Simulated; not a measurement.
**Angle-resolved view of the (100) face of wurtzite AlN (16-atom slab)**

How far below the vacuum do the levels of the (100) face of wurtzite AlN (16-atom slab) lie, and where along the normal do they sit?

Main program and level: unnamed code; DFT, PBE, plane-wave PAW, default files, scalar-relativistic.

The database entry behind the starting cell differs from later determinations by our own check (inner coordinate u about 0.002 short), so it need not match the best structure at ambient conditions.

**1. The structure**

It takes space group P6_3mc (No. 186, hexagonal). The conventional cell has a = 3.113 Å, b = 3.113 Å, c = 4.981 Å, α = 90.00°, β = 90.00°, γ = 120.00°. Al has 4 N at 1.89 Å nearest. Nearest to N lie 4 Al at 1.89 Å. Farther neighbours and most contacts between anions are not listed.

**2. The crystal that the slab is cut from**

The crystal itself, as given and without relaxation, is the reference for what the surface changes.

input.yaml

```yaml
crystal:
  lattice:
    - [3.113, 0.0, 0.0]
    - [-1.5565, 2.695937082, 0.0]
    - [0.0, 0.0, 4.981]
  atoms:
    - { symbol: Al, position: [0.6666666667, 0.3333333333, 0.5] }
    - { symbol: Al, position: [0.3333333333, 0.6666666667, 0.0] }
    - { symbol: "N", position: [0.6666666667, 0.3333333333, 0.88] }
    - { symbol: "N", position: [0.3333333333, 0.6666666667, 0.38] }
kpoints:
  mp_grid: { grid: [12, 12, 6] }
scf:
  occupations: { method: fermi_dirac, width: 0.02 }
  n_extra_bands: 12
hamiltonian:
  xc: pbe
  pseudopotentials: { kind: paw }
output:
  forces: true
  stress: true
  dos:
    projected: true
    de: 0.05
    e_range: [-30, 12]
    nscf_kmesh: { grid: [18, 18, 8] }
```

The run is started by

```sh
> dft run input.yaml --threads 4 --pin off --max-ram 14336MiB --backend cpu --events-out ev --progress --plain --runs-dir out
```

Numbers of over 12 decimals in the logs are rounded to 6 here.

Output:

```text
scf.n_extra_bands = 12 over 8 filled bands (N_el = 16.0): the run solves 20 bands
Engine: dft, x86_64-unknown-linux-gnu
Pseudopotentials: kind: paw
Pseudopotential: Al, paw, valence charge 3, recommended cutoff 420 eV (normal), Al.paw
Pseudopotential: N, paw, valence charge 5, recommended cutoff 420 eV (normal), N.paw
Functional definition: PBE
  parameter kappa = 0.804
  parameter beta = 0.066725
  exchange = pbe_x(kappa = kappa, mu = beta*pi^2/3)
  correlation = pbe_c(beta = beta)
Crystal: 4 atoms, lattice volume = 41.803 Å³
Basis set: ecut = 420 eV, 809 PW (Γ), exchange–correlation on 48×48×72 points (8 copies of the dense FFT grid, shifted against one another)
Bands: 20, of which v1, the nominal top of the filled ones, is band 8 counted from 1 (7 counted from 0)
Symmetry: 12 space group operations
Space group: P63mc (ITA 186), of the structure as read, at distance tolerance 3.5e-5 Å
k-points: 76 of 864 (time reversal used)
Non-local potential: Al, projectors of the file, l = 0: 2, l = 1: 2, l = 2: 1
Non-local potential: N, projectors of the file, l = 0: 2, l = 1: 2, l = 2: 1
PAW form: soft (Blöchl's): semilocal exchange-correlation on the pseudo side does not see the compensation charge
PAW one-centre angular grid: Al, 110 points (default); XC on 64 Gauss nodes
PAW one-centre angular grid: N, 110 points (default); XC on 64 Gauss nodes
Initial density: superposition of atomic densities (neutral atoms: chi_scale 0, normalization atom), corrected by the library's trained network
Initial wavefunctions: pseudopotential atomic-orbital guess
Functional: x = pbe(κ = 0.804, μ = 0.219515), c = pbe(β = 0.066725)
SCF iter   1: F=—  HF=-1848.497643 eV  |F-HF|=—  |Δ(HF+E_count)|=         —  Δρ=8.48e-4  dr2=1.56e-4  ethr=1.77e-3  ⟨swp⟩=6.0  Hψ=8285  notcnv=0  defer=7
preconditioner: auto → none  [insulator: Δε(μ)=4.209 eV  Ē_g=17.777 eV  σ=0.020 eV  W_gap=1.00  n_scr=2 (ndim 8)  ℏωp=23.0 eV  f_vac=0.000  D(μ)=0.00/eV (n_scr^D=0)  ε∞_Penn≈2.7]
SCF iter   2: F=—  HF=-1848.497887 eV  |F-HF|=—  |Δ(HF+E_count)|=   2.45e-4  Δρ=4.07e-4  dr2=2.61e-5  ethr=9.78e-7  ⟨swp⟩=2.1  Hψ=2777  notcnv=0  defer=181
SCF iter   3: F=—  HF=-1848.497747 eV  |F-HF|=—  |Δ(HF+E_count)|=   1.40e-4  Δρ=4.83e-5  dr2=4.54e-7  ethr=1.63e-7  ⟨swp⟩=2.1  Hψ=1625  notcnv=0  defer=181
iter 4 did not close the SCF: its close was put off for the readings that it lacked (scf_convergence_deferred on its scf_iter line)
SCF iter   4: F=-1848.497748 eV  HF=-1848.497748 eV  |F-HF|=5.76e-9  |Δ(HF+E_count)|=   9.99e-7  Δρ=7.14e-6  dr2=1.02e-8  ethr=2.84e-9  ⟨swp⟩=2.2  Hψ=1719  notcnv=0  defer=181
iter 5 did not close the SCF: its close was put off for the readings that it lacked (scf_convergence_deferred on its scf_iter line)
SCF iter   5: F=-1848.497748 eV  HF=-1848.497748 eV  |F-HF|=1.21e-10  |Δ(HF+E_count)|=   7.27e-9  Δρ=8.19e-7  dr2=2.08e-10  ethr=6.40e-11  ⟨swp⟩=2.6  Hψ=1812  notcnv=0  defer=181
SCF iter   6: F=-1848.497748 eV  HF=-1848.497748 eV  |F-HF|=2.50e-12  |Δ(HF+E_count)|=  6.59e-11  Δρ=1.19e-7  dr2=2.79e-12  ethr=1.30e-12  ⟨swp⟩=4.7  Hψ=6370  notcnv=0
SCF 1 converged in 6 iterations: F = -1848.497748 eV  dr2 = 2.79e-12
  greatest PAW one-centre occupation: 0.788 electrons in one spin orbital (limit 2), on the N atom at site 2 (counted from 0), in its partial waves of l = 0
NSCF: frozen V_eff on 185 k-points
SCF converged after 6 iterations
Free energy (F): -1848.497748 eV
Harris-Foulkes:  -1848.497748 eV  (|F-HF|=2.50e-12)
Internal energy: -1848.497748 eV  (E = F + TS)
E sigma→0 (E₀):  -1848.497748 eV
Fermi energy:    9.232554 eV
--- Per-component energies (eV) ---
  E_band       = 30.374896
  E_kinetic    = 318.954258
  E_local      = -448.269658  (includes V_loc(G=0)·N_el)
  E_nonlocal   = 110.843363
  E_hartree    = 155.685171
  E_xc         = -203.726253
  E_vxc        = -215.995679  (∫ρ·V_xc dr)
  E_paw        = -1190.321552  (= ΣΔE_a)
  E_vpaw       = -46.527945  (= ΣTr[D̂ρ^β])
  E_aug_tail   = 0.000194  (compensation charges beyond the density's cutoff)
  E_ewald      = -591.663270
  E_smearing   = -0.000000  (= −TS)
  E_closure    = 0.000000  (closes the sum)
  Σ components = -1848.497748   (vs F -1848.497748, Δ=0.00e0)
--- Forces (eV/Å), atoms counted from 1 ---
  atom   1  Al     0.00000000     0.00000000    -0.12923858
  atom   2  Al     0.00000000    -0.00000000    -0.12923858
  atom   3  N      0.00000000    -0.00000000     0.12921658
  atom   4  N     -0.00000000     0.00000000     0.12921658
  max |Σ_I F_I| component: 4.40e-5 eV/Å
--- Stress (GPa, compression-positive) ---
        3.192054      -0.000000      -0.000000
        0.000000       3.192054       0.000000
       -0.000000       0.000000       4.777584
  P = ⅓ Tr σ = 3.7206 GPa (37.206 kbar)
--- Band table (eV; the first three rows and the last of 76) ---
  k-point 0: bands = [... 4 lower, 6.2905, 6.9399, 6.9399, 7.1195, 11.3323, 13.7884, 17.7301, 18.2932, ... 8 higher]
  k-point 1: bands = [... 4 lower, 6.3319, 6.5210, 6.8938, 6.8938, 11.8238, 13.8548, 17.5576, 18.2601, ... 8 higher]
  k-point 2: bands = [... 4 lower, 6.4457, 6.4457, 6.7702, 6.7702, 12.7746, 13.9124, 17.2871, 18.3045, ... 8 higher]
  k-point 75: bands = [... 4 lower, 3.3008, 3.3008, 6.3417, 6.3417, 14.5522, 14.5522, 14.9884, 14.9884, ... 8 higher]
```

Elapsed: 7.2 s, on 4 threads of Intel Xeon at 2.50GHz (Skylake/Cascade Lake), shared host; peak memory 0.42 GiB.

Reading the cycles: dr2 is the Hartree energy of the density residual (eV), the measure of convergence; HF is the Harris–Foulkes estimate of the energy, which meets the free energy F at convergence.

Numbers from this step:

* free energy: -1848.4977 eV
* Fermi energy: 9.233 eV
* symmetry operations: 12
* pressure: 3.721 GPa
* gap on the k-mesh: 4.213 eV
* zero of energy: valence-band maximum
* share of occupied states in no projected shell: 0.0072 of the occupied states in the window

Recipe: projected DOS times atomic cross section and asymmetry factor (unpolarised light, 45° from the beam), occupied states only, Fermi edge at 300 K, a Lorentzian width of 0.1 eV growing by 0.08 eV per eV of binding energy, and a resolution of 0.6 eV. Curves are cut 10 eV under the photon energy, above any shell that the free atom's threshold puts out of reach, or at the lower edge of the window: 11.2 eV at 21.2 eV, 16.6 eV at 100 eV, 16.6 eV at 1486.7 eV, 16.6 eV at 5414.7 eV and 16.6 eV at 9251.7 eV. Matrix elements of the solid and inelastic losses aren't modelled, nor non-dipole terms, which matter above 3 keV.

Share of each shell in the spectrum's area (%), by photon energy:

```tsv
shell	21.2 eV	100 eV	1486.7 eV	5414.7 eV	9251.7 eV
Al 3s	0.4	2.3	15.9	25.6	29.2
Al 3p	0.5	4.6	5.2	2.7	1.9
N 2s	0.0	25.6	65.6	67.7	66.6
N 2p	99.2	67.5	13.3	3.9	2.3
```

Cross sections used, in Mb an electron:

```tsv
shell	21.2 eV	100 eV	1486.7 eV	5414.7 eV	9251.7 eV
Al 3s	0.15	0.053	3.5e-4	1.3e-5	2.9e-6
Al 3p	0.070	0.040	4.0e-5	4.4e-7	5.9e-8
N 2s	-	0.23	5.8e-4	1.4e-5	2.6e-6
N 2p	3.1	0.17	2.8e-5	1.8e-7	2.1e-8
```

At this lattice the functional leaves a pressure of 3.7 GPa, which widens the bands against the functional's own equilibrium.

**3. Relaxing the atoms**

System of this step: AlN. The cell holds 16 atoms: 8 N and 8 Al. Its edges and angles: a = 3.113 Å, b = 4.981 Å, c = 25.885 Å, α = 90.0°, β = 90.0°, γ = 90.0°. It derives from AlN. How the cell was made: stoichiometric; both faces alike. Regions: L1, 2 atoms (1 Al and 1 N); L2, 2 atoms (1 N and 1 Al); L3, 2 atoms (1 N and 1 Al); mid, 4 atoms (2 Al and 2 N); rest, 6 atoms (3 Al and 3 N). Vacuum lies along c.

Levels and vacuum steps follow bond lengths, so the atoms are relaxed first. 4 atoms are held to stand for the bulk.

input.yaml

```yaml
crystal:
  lattice:
    - [3.113, 0.0, 0.0]
    - [0.0, 4.981, 0.0]
    - [0.0, 0.0, 25.885102634]
  atoms:
    - { symbol: "N", position: [0.25, 0.62, 0.690941925] }
    - { symbol: Al, position: [0.25, 0.0, 0.690941925] }
    - { symbol: Al, position: [0.25, 0.5, 0.621508498] }
    - { symbol: "N", position: [0.25, 0.12, 0.621508498] }
    - { symbol: Al, position: [0.75, 0.0, 0.586791784] }
    - { symbol: "N", position: [0.75, 0.62, 0.586791784] }
    - { symbol: Al, position: [0.75, 0.5, 0.517358357] }
    - { symbol: "N", position: [0.75, 0.12, 0.517358357] }
    - { symbol: Al, position: [0.25, 0.0, 0.482641643] }
    - { symbol: "N", position: [0.25, 0.62, 0.482641643] }
    - { symbol: Al, position: [0.25, 0.5, 0.413208216] }
    - { symbol: "N", position: [0.25, 0.12, 0.413208216] }
    - { symbol: Al, position: [0.75, 0.0, 0.378491502] }
    - { symbol: "N", position: [0.75, 0.62, 0.378491502] }
    - { symbol: Al, position: [0.75, 0.5, 0.309058075] }
    - { symbol: "N", position: [0.75, 0.12, 0.309058075] }
kpoints:
  mp_grid: { grid: [8, 4, 1] }
scf:
  occupations: { method: fermi_dirac, width: 0.02 }
  n_extra_bands: 13
hamiltonian:
  xc: pbe
  pseudopotentials: { kind: paw }
output:
  forces: true
  write_potential: true
  volumetric_format: []
relax:
  f_tol: 0.03
  max_steps: 45
  constraints: [{ sites: [6, 7, 8, 9] }]
```

Output:

```text
[...]
Crystal: 16 atoms, lattice volume = 401.371 Å³
Basis set: ecut = 420 eV, 7845 PW (Γ), exchange–correlation on 48×72×360 points (8 copies of the dense FFT grid, shifted against one another)
Bands: 45, of which v1, the nominal top of the filled ones, is band 32 counted from 1 (31 counted from 0)
Symmetry: 4 space group operations
[...]
k-points: 15 of 32 (time reversal used)
[...]
SCF iter   1: F=—  HF=-7383.358193 eV  |F-HF|=—  |Δ(HF+E_count)|=         —  Δρ=6.43e-3  dr2=1.97e-1  ethr=1.77e-3  ⟨swp⟩=12.2  Hψ=4321  notcnv=0  defer=30
[...]
SCF iter   6: F=-7383.334034 eV  HF=-7383.334030 eV  |F-HF|=3.93e-6  |Δ(HF+E_count)|=   6.97e-6  Δρ=2.84e-5  dr2=3.83e-6  ethr=3.52e-8  ⟨swp⟩=12.2  Hψ=6540  notcnv=0
SCF 1 converged in 6 iterations: F = -7383.334034 eV  dr2 = 3.83e-6
[...]
relax step   1: F+E_penalty+E_count = -7383.33403359 eV  Δ(F+E_penalty+E_count) = +0.000e0 eV  max|allowed force component| = 1.384e0 eV/Å  Δτ_max = 0.0000 Å  (6 SCF iters, dr2 threshold 2.25e-5 eV, accepted)
[...]
iter 1 solved again at ethr=3.35e-4 eV; its pass at ethr=3.10e-3 eV (dr2=2.14e-1 eV) is discarded
[...]
SCF iter   7: F=-7383.559288 eV  HF=-7383.559285 eV  |F-HF|=2.67e-6  |Δ(HF+E_count)|=   1.71e-5  Δρ=1.95e-5  dr2=1.10e-6  ethr=1.25e-8  ⟨swp⟩=12.0  Hψ=5655  notcnv=0
SCF 2 converged in 7 iterations: F = -7383.559288 eV  dr2 = 1.10e-6
[...]
relax step   2: F+E_penalty+E_count = -7383.55928800 eV  Δ(F+E_penalty+E_count) = -2.253e-1 eV  max|allowed force component| = 9.808e-1 eV/Å  Δτ_max = 0.0693 Å  (7 SCF iters, dr2 threshold 1.00e-4 eV, accepted)
[...]
SCF iter   7: F=-7383.644297 eV  HF=-7383.644259 eV  |F-HF|=3.79e-5  |Δ(HF+E_count)|=   2.31e-5  Δρ=6.59e-5  dr2=1.18e-5  ethr=9.39e-8  ⟨swp⟩=10.9  Hψ=6412  notcnv=0
SCF 3 converged in 7 iterations: F = -7383.644297 eV  dr2 = 1.18e-5
[...]
relax step   3: F+E_penalty+E_count = -7383.64429729 eV  Δ(F+E_penalty+E_count) = -8.501e-2 eV  max|allowed force component| = 9.043e-1 eV/Å  Δτ_max = 0.1072 Å  (7 SCF iters, dr2 threshold 6.01e-5 eV, accepted)
[...]
relax step   4: F+E_penalty+E_count = -7383.68511748 eV  Δ(F+E_penalty+E_count) = -4.082e-2 eV  max|allowed force component| = 7.029e-2 eV/Å  Δτ_max = 0.0338 Å  (6 SCF iters, dr2 threshold 1.00e-4 eV, accepted)
SCF iter   1: F=—  HF=-7383.686744 eV  |F-HF|=—  |Δ(HF+E_count)|=         —  Δρ=5.14e-4  dr2=1.27e-3  ethr=1.08e-4  ⟨swp⟩=2.1  Hψ=1098  notcnv=0  defer=93
[...]
SCF iter   6: F=-7383.685656 eV  HF=-7383.685655 eV  |F-HF|=2.52e-7  |Δ(HF+E_count)|=   1.72e-6  Δρ=4.14e-6  dr2=8.48e-8  ethr=1.56e-10  ⟨swp⟩=10.2  Hψ=4927  notcnv=0
SCF 5 converged in 6 iterations: F = -7383.685656 eV  dr2 = 8.48e-8
relax step   5: F+E_penalty+E_count = -7383.68565554 eV  Δ(F+E_penalty+E_count) = -5.381e-4 eV  max|allowed force component| = 9.626e-3 eV/Å  Δτ_max = 0.0081 Å  (6 SCF iters, accepted)
NSCF: frozen V_eff on 15 k-points
the band table was solved once a step of the walk had ended and its energy, with any forces and stress, was formed, with the checks that follow a solve (5519 applications of the Hamiltonian). They found nothing against the state; the energy, forces and stress were not computed again (output.eigenvalues in the input reference)
WARN: The output density's exchange-correlation potential varies sharply where the density is thin. Do not read a vacuum level from v_tot or v_xc, or from such a field of the output density. On a cell that repeats whose density bears no net charge and no dipole along the vacuum's axis use v_es (v_loc + v_h of the components); under efield.dipole_correction with no amplitude use v_es + v_field, which holds any externa [...]
SCF converged after 6 iterations
Free energy (F): -7383.685656 eV
[...]
Internal energy: -7383.682033 eV  (E = F + TS)
E sigma→0 (E₀):  -7383.683844 eV
Entropy (-TS):   -0.003622 eV (-0.226 meV/atom)
Fermi energy:    0.691147 eV
[...]
--- Forces (eV/Å), atoms counted from 1 ---
  atom   1  N      0.00000000     0.00130424    -0.00953018
  atom   2  Al     0.00000000    -0.00567931    -0.00269647
  atom   3  Al     0.00000000    -0.00185618     0.00481723
  atom   4  N      0.00000000    -0.00307782    -0.00084221
  atom   5  Al     0.00000000     0.00362621     0.00878770
  atom   6  N      0.00000000     0.00962622     0.00279367
  atom   7  Al    -0.00000000     0.13875578     0.27552623
  atom   8  N      0.00000000    -0.14265661     0.18539106
  atom   9  Al    -0.00000000     0.13875578    -0.27552623
  atom  10  N      0.00000000    -0.14265661    -0.18539106
  atom  11  Al     0.00000000     0.00362621    -0.00878770
  atom  12  N      0.00000000     0.00962622    -0.00279367
  atom  13  Al     0.00000000    -0.00185618    -0.00481723
  atom  14  N      0.00000000    -0.00307782     0.00084221
  atom  15  Al     0.00000000    -0.00567931     0.00269647
  atom  16  N      0.00000000     0.00130424     0.00953018
  max |Σ_I F_I| component: 8.51e-5 eV/Å
--- Band table (eV; the first three rows and the last of 15) ---
  k-point 0: bands = [... 28 lower, -0.9087, -0.8383, -0.0980, 0.1806, 0.8484, 0.8513, 3.9677, 4.5760, ... 9 higher]
  k-point 1: bands = [... 28 lower, -0.9196, -0.8996, 0.4096, 0.4661, 0.8472, 0.8498, 4.2000, 4.4743, ... 9 higher]
  k-point 2: bands = [... 28 lower, -0.8376, -0.8376, 0.7832, 0.7832, 0.8482, 0.8482, 4.2601, 4.2601, ... 9 higher]
  k-point 14: bands = [... 28 lower, -1.4206, -1.4206, -0.6355, -0.6355, 1.5001, 1.5001, 3.2717, 3.2717, ... 9 higher]
--- Relaxed structure (5 steps of the walk, 5 accepted, 0 SCFs on fresh bases) ---
  F+E_penalty+E_count = -7383.68565554 eV   max|allowed force component| = 9.626e-3 eV/Å
  atoms:
    - { symbol: N, position: [0.25, 0.616565, 0.694567] }
    - { symbol: Al, position: [0.25, -0.027282, 0.688086] }
    - { symbol: Al, position: [0.25, 0.507572, 0.624780] }
    - { symbol: N, position: [0.25, 0.123938, 0.622386] }
    - { symbol: Al, position: [0.75, -0.000681204, 0.586722] }
    - { symbol: N, position: [0.75, 0.618713, 0.586951] }
    - { symbol: Al, position: [0.75, 0.5, 0.517358357] }
    - { symbol: N, position: [0.75, 0.12, 0.517358357] }
    - { symbol: Al, position: [0.25, 0.0, 0.482642] }
    - { symbol: N, position: [0.25, 0.62, 0.482642] }
    - { symbol: Al, position: [0.25, 0.499319, 0.413278] }
    - { symbol: N, position: [0.25, 0.118713, 0.413049] }
    - { symbol: Al, position: [0.75, 0.00757166, 0.375220] }
    - { symbol: N, position: [0.75, 0.623938, 0.377614] }
    - { symbol: Al, position: [0.75, 0.472718, 0.311914] }
    - { symbol: N, position: [0.75, 0.116565, 0.305433] }
```

Elapsed: 56 s, on 4 threads; peak memory 0.82 GiB; 3.4 min of CPU time.

Relaxation path:

```tsv
step	energy less that of the first step (eV)	largest force component (eV/Å)
1	0.0000	1.3838
2	-0.2253	0.9808
3	-0.3103	0.9043
4	-0.3511	0.0703
5	-0.3516	0.0096
```

Forces are held to the 4 operations that the run works with; a distortion that breaks them can't arise in this run.

The atoms that moved most (Å):

```tsv
atom	dx	dy	dz	length
Al15	0.000	-0.136	0.074	0.155
Al2	0.000	-0.136	-0.074	0.155
N1	0.000	-0.017	0.094	0.095
N16	0.000	-0.017	-0.094	0.095
Al13	0.000	0.038	-0.085	0.093
Al3	0.000	0.038	0.085	0.093
N14	0.000	0.020	-0.023	0.030
N4	0.000	0.020	0.023	0.030
```

This step gave:

```yaml
free_energy: -7383.6857 eV
energy_at_zero_smearing: -7383.6838 eV
smearing_term_ts: 0.003622 eV
fermi_energy: 0.6911 eV
symmetry_operations: 4
work_function_upper_face: 5.149 eV
work_function_lower_face: 5.149 eV
```

The relaxation ends 22 meV an atom lower, with a largest force component of 0.0096 eV/Å on the free atoms.

(Part 1 of 4 ends here.)

[Logs are printed without paths, hosts, clocks, repeated set-up lines and the standing remarks that a program may print on its own settings, such as how far it seeks lower states.]

[Hosts, paths, dates, database ids (printed as entryN), source tags and the programs' standing remarks are cut or masked in the printed files.]

[Maps of the electrostatic potential energy from the program leave out the sawtooth potential of an applied field or a dipole correction, so their vacuum need not be flat; work functions include it.]
